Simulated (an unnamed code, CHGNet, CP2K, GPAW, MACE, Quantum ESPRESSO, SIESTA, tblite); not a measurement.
## Glassy 86SiO2-5SrO-5ZnO-5MgO (mol %) (63 atoms): runs against a plane-wave reference

Density of this cell: 2.52 g/cm³. The cell holds 63 atoms: 19 Si, 1 Sr, 1 Zn, 1 Mg and 41 O. Cell: a = 9.658 Å, b = 9.658 Å, c = 9.658 Å, α = 90.0°, β = 90.0°, γ = 90.0°. 63 atoms (19 Si, 1 Sr, 1 Zn, 1 Mg, 41 O) placed at random at 2.44 g/cm³, melted at 4000 K for 10 ps at fixed volume with the Morse and Coulomb pair potential with partial charges (Pedone, Malavasi, Menziani, Cormack and Segre, J. Phys. Chem. B 110, 11780 (2006)). Quenched from 4000 K to 300 K at 50 K/ps and fixed volume, held 10 ps at zero pressure. Then every atom was moved at random, 0.05 Å r.m.s. a Cartesian component.

Geometry: as in the input.

The reference, a calculation:

* method: Kohn-Sham DFT, PBE, PAW, plane waves (unnamed code); cutoff 420 eV, Γ point, fermi-dirac smearing of 0.05 eV; PAW set soft_2
* r.m.s. force component: 2.63 eV/Å
* longest force: 12.41 eV/Å
* pressure: 5.5 GPa
* gap (highest filled to lowest empty level): 2.478 eV
* SCF cycles: 9
* time: 8.3 s on 4 threads of Arm Neoverse V1, shared host
* CPU time: 31 s

**Question.** The same geometry is run in other programs. How far does each lie from the reference?
- CHGNet 0.3.0 potential (CHGNet 0.3.0; 1 thread)
- GPAW PBE, LCAO dzp, h 0.25 Å (GPAW 26.7.0; 1 thread)
- GPAW PBE, LCAO szp(dzp), h 0.18 Å (GPAW 26.7.0; 1 thread)
- CP2K PBE, DZVP-MOLOPT-SR, 1200/50 Ry, TRS4 filter 1e-03, SCF 1e-04 (CP2K 2026.2; 2 threads)
- MACE MP-0b3 medium potential (MACE MP-0b3 medium; 1 thread)
- CP2K PBE, DZVP-MOLOPT-SR, 1200/50 Ry, diagonalisation (CP2K 2026.2; 2 threads)
- SIESTA PBE, DZP, shift 0.01 Ry, mesh 500 Ry (SIESTA 5.4.2; 2 MPI ranks)
- MACE MPA-0 medium potential (MACE MPA-0 medium; 1 thread)
- GPAW PBE, LCAO sz(dzp), h 0.18 Å (GPAW 26.7.0; 1 thread)
- CP2K PBE, DZVP-MOLOPT-SR, 420/50 Ry, diagonalisation (CP2K 2026.2; 2 threads)

Differences are against the plane-wave reference, forces as r.m.s. over components; share is that over the reference's r.m.s. force, slope the least-squares factor from reference forces to these. Total energies of different programs have different zeros and aren't compared.

| run | Δ force, r.m.s. (meV/Å) | share (%) | slope | Δ pressure (GPa) | Δ gap (eV) | cores | CPU time | memory (GiB) |
| --- | --- | --- | --- | --- | --- | --- | --- | --- |
| reference | - | - | - | - | - | 4 | 31 s | 1.0 |
| CHGNet 0.3.0 potential | 177 | 6.74 | 1.000 | 0.159 | - | 1 | - | - |
| GPAW PBE, LCAO dzp, h 0.25 Å (coarse) | 416 | 15.8 | 1.100 | - | -0.215 | 1 | - | - |
| GPAW PBE, LCAO szp(dzp), h 0.18 Å (coarse) | 390 | 14.8 | 1.087 | - | -0.409 | 1 | - | - |
| CP2K PBE, DZVP-MOLOPT-SR, 1200/50 Ry, TRS4 filter 1e-03, SCF 1e-04 (coarse) | 320 | 12.2 | 0.977 | 0.751 | - | 2 | - | - |
| MACE MP-0b3 medium potential | 102 | 3.89 | 0.998 | -0.0535 | - | 1 | - | - |
| CP2K PBE, DZVP-MOLOPT-SR, 1200/50 Ry, diagonalisation | 118 | 4.47 | 0.991 | 0.0656 | -0.0358 | 2 | - | - |
| SIESTA PBE, DZP, shift 0.01 Ry, mesh 500 Ry | 267 | 10.1 | 1.049 | 2.31 | -0.159 | 2 | - | - |
| MACE MPA-0 medium potential | 101 | 3.85 | 1.004 | -0.0066 | - | 1 | - | - |
| GPAW PBE, LCAO sz(dzp), h 0.18 Å (coarse) | 1072 | 40.8 | 1.211 | - | -0.507 | 1 | - | - |
| CP2K PBE, DZVP-MOLOPT-SR, 420/50 Ry, diagonalisation (coarse) | 452 | 17.2 | 0.988 | 0.0682 | -0.0485 | 2 | - | - |

Rows marked coarse were listed beforehand as settings not expected to be converged; some can still land near the reference.

CPU time is summed over cores on a shared host, where runs went side by side, so it is rough.

The PBE runs in local orbitals, coarse settings apart, differ by 4.5 % (CP2K PBE, DZVP-MOLOPT-SR, 1200/50 Ry, diagonalisation) to 10 % (SIESTA PBE, DZP, shift 0.01 Ry, mesh 500 Ry); basis, grid and potentials can all enter. Machine-learned potentials differ by 3.8 % (MACE MPA-0 medium potential) to 6.7 % (CHGNet 0.3.0 potential); they were trained on other programs' data. Runs with settings chosen to be coarse differ by 12 % (CP2K PBE, DZVP-MOLOPT-SR, 1200/50 Ry, TRS4 filter 1e-03, SCF 1e-04) to 41 % (GPAW PBE, LCAO sz(dzp), h 0.18 Å), their programs' other errors included. Forces of 2.6 eV/Å r.m.s. are well above thermal ones: they come largely from the bond lengths of the classical model and from the random displacements, and they dominate the comparison. Machine-learned potentials mimic data converged in k, so the reference's own k-point error enters their differences. The network of bonds at the start is that of the classical potential that made the cell, and needn't be the one that DFT or experiment would give. The electronic-structure runs sample only Γ, in a cell whose shortest periodic width is 10 Å.

[Hosts, paths, dates, database ids (printed as entryN), source tags and the programs' standing remarks are cut or masked in the printed files.]

[This study's Quantum ESPRESSO runs used version 7.5.]
